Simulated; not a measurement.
**CsI (Pm-3m): the cell at rest**

Wanted: the relaxed cell of CsI (Pm-3m).

Calculated with an electronic-structure code; DFT PBEsol, scalar-relativistic, plane waves, PAW; PAW set soft_1.

Report form: the programs' logs are mostly left out.

## Step 1: The structure

It takes space group Pm-3m (No. 221, cubic). The conventional cell has a = 4.567 Å, b = 4.567 Å, c = 4.567 Å, α = 90.00°, β = 90.00°, γ = 90.00°. Cs has 8 I at 3.95 Å nearest. Nearest to I lie 8 Cs at 3.95 Å. Farther neighbours and most contacts between anions are not listed.

Coordinates:

```cif
data_structure
_symmetry_space_group_name_H-M 'Pm-3m'
_symmetry_Int_Tables_number 221
_cell_length_a 4.5667
_cell_length_b 4.5667
_cell_length_c 4.5667
_cell_angle_alpha 90.000
_cell_angle_beta 90.000
_cell_angle_gamma 90.000
_cell_volume 95.24
loop_
_atom_site_label
_atom_site_type_symbol
_atom_site_symmetry_multiplicity
_atom_site_Wyckoff_symbol
_atom_site_fract_x
_atom_site_fract_y
_atom_site_fract_z
_atom_site_occupancy
Cs1 Cs 1 a 0.00000 0.00000 0.00000 1
I1 I 1 b 0.50000 0.50000 0.50000 1
```

## Step 2: A coarse first look

A quick single point on a coarse mesh tells whether the cell has a gap and how far it is from rest, which sets the k mesh and smearing that follow.

input.yaml reads:

```yaml
crystal:
  lattice:
    - [4.5667, 0.0, 0.0]
    - [0.0, 4.5667, 0.0]
    - [0.0, 0.0, 4.5667]
  atoms:
    - { symbol: Cs, position: [0.0, 0.0, 0.0] }
    - { symbol: I, position: [0.5, 0.5, 0.5] }
kpoints:
  mp_grid: { grid: [4, 4, 4] }
hamiltonian:
  xc: pbesol
  pseudopotentials: { kind: paw, paw: { folder: soft_1 }, xc_functional: pbe }
scf:
  occupations: { method: gaussian, width: 0.1 }
output:
  forces: true
  stress: true
  eigenvalues: true
```

On the command line:

```sh
dft run input.yaml --threads 4 --pin off --max-ram 10240MiB --backend cpu --events-out ev --progress --plain --runs-dir out
```

Elapsed: 0.6 s, on 4 threads of Arm Neoverse V1, shared host; peak memory 0.34 GiB; 1.7 s of CPU time.

A gap read on the k-mesh alone can miss the band edges.

This step gave:

| Quantity | Value |
| --- | --- |
| pressure | -0.4371 GPa |
| gap on the k-mesh | 3.713 eV |
| volume per atom | 47.62 Å³ |
| direct gap on mesh | 3.801 eV |

The coarse mesh shows a gap of 3.71 eV and a pressure of -0.4 GPa.

## Step 3: Bringing the structure to rest

The cell and atoms are relaxed, since residual forces and stress would shift the frequencies.

input.yaml, the sections that differ from step 2:

```yaml
kpoints:
  mp_grid: { grid: [6, 6, 6] }
scf:
  occupations: { method: gaussian, width: 0.02 }
relax:
  adjacent_minimum: "off"
  f_tol: 0.005
  max_steps: 80
  cell: { stress_tol: 0.05 }
# crystal, hamiltonian, output: as in step 2
```

Elapsed: 2.8 s, on 4 threads; peak memory 0.39 GiB.

Step by step:

```
step  energy less that of the first step (eV)  largest force component (eV/Å)  pressure (GPa)  volume (Å³)
   1                                   0.0000                          0.0000           -0.45        95.24
   2                                  -0.0030                          0.0000           -0.32        94.02
   3                                  -0.0056                          0.0000            0.03        91.33
  4*                                  -0.0054                          0.0000            0.03        91.33
```

Relaxation steps marked * repeat the geometry before them on a plane-wave basis chosen anew for their cell, so energy and pressure can jump there.

The run keeps the 48 symmetry operations that it works with, so distortions that break them were not tested.

```
conventional cell, symmetrised  before  after  change
                         a (Å)   4.567  4.503  -1.4 %
                         b (Å)   4.567  4.503  -1.4 %
                         c (Å)   4.567  4.503  -1.4 %
              volume (Å³/atom)   47.62  45.66  -4.1 %
```

The relaxed structure:

```
Cs I
1.0
     4.50330    0.00000    0.00000
     0.00000    4.50330    0.00000
     0.00000    0.00000    4.50330
Cs I
1 1
Direct
  0.00000 0.00000 0.00000
  0.50000 0.50000 0.50000
```

This step gave:

* pressure: 0.03274 GPa
* gap on the k-mesh: 3.854 eV
* volume per atom: 45.66 Å³
* direct gap on mesh: 3.932 eV

In this step the volume went from 47.62 to 45.66 Å³/atom.

## Step 4: Relaxing to small forces for the phonons

Phonons need a cell at rest on their own settings, so the relaxation is repeated with tight tolerances on forces and stress, using the mesh and the filling of the phonon run that follows.

input.yaml, the sections that differ from step 3:

```yaml
crystal:
  lattice:
    - [4.5032961157, 0.0, 0.0]
    - [0.0, 4.5032961157, 0.0]
    - [0.0, 0.0, 4.5032961157]
  atoms:
    - { symbol: Cs, position: [0.0, 0.0, 0.0] }
    - { symbol: I, position: [0.5, 0.5, 0.5] }
kpoints:
  mp_grid: { grid: [8, 8, 8] }
scf:
  occupations: { method: fixed }
relax:
  adjacent_minimum: "off"
  f_tol: 0.001
  max_steps: 60
  cell: { stress_tol: 0.01 }
# hamiltonian, output: as in step 3
```

Elapsed: 3.9 s, on 4 threads; peak memory 0.41 GiB; 14 s of CPU time.

Little changed from the start: no atom moved by 0.005 Å and no cell edge by 0.1 %.

Numbers from this step:

* pressure: -4.94e-5 GPa
* gap on the k-mesh: 3.845 eV
* volume per atom: 45.78 Å³
* direct gap on mesh: 3.924 eV

The forces vanish by symmetry and the pressure is 0.000 GPa, within the tolerances set. The cell now holds 45.78 Å³/atom.

## Step 5: Outcome

```
space group after relaxation (within 0.01 Å) : Pm-3m
lattice constant a                           : 4.507 Å
lattice constant b                           : 4.507 Å
lattice constant c                           : 4.507 Å
volume per atom                              : 45.8 Å³
gap on the k-mesh                            : 3.85 eV
```

**Reading.** The forces vanish by symmetry and the pressure is 0.000 GPa, within the tolerances set. The cell now holds 45.78 Å³/atom. The relaxation keeps the symmetry of its start, so it says nothing on stability against lower symmetry. Spin-orbit coupling is left out, which can matter for the heavy elements here. The PAW files were made for PBE and serve the other functionals too.

[Logs are printed without paths, hosts, clocks, repeated set-up lines and the standing remarks that a program may print on its own settings, such as how far it seeks lower states.]

[Hosts, paths, dates, database ids (printed as entryN), source tags and the programs' standing remarks are cut or masked in the printed files.]
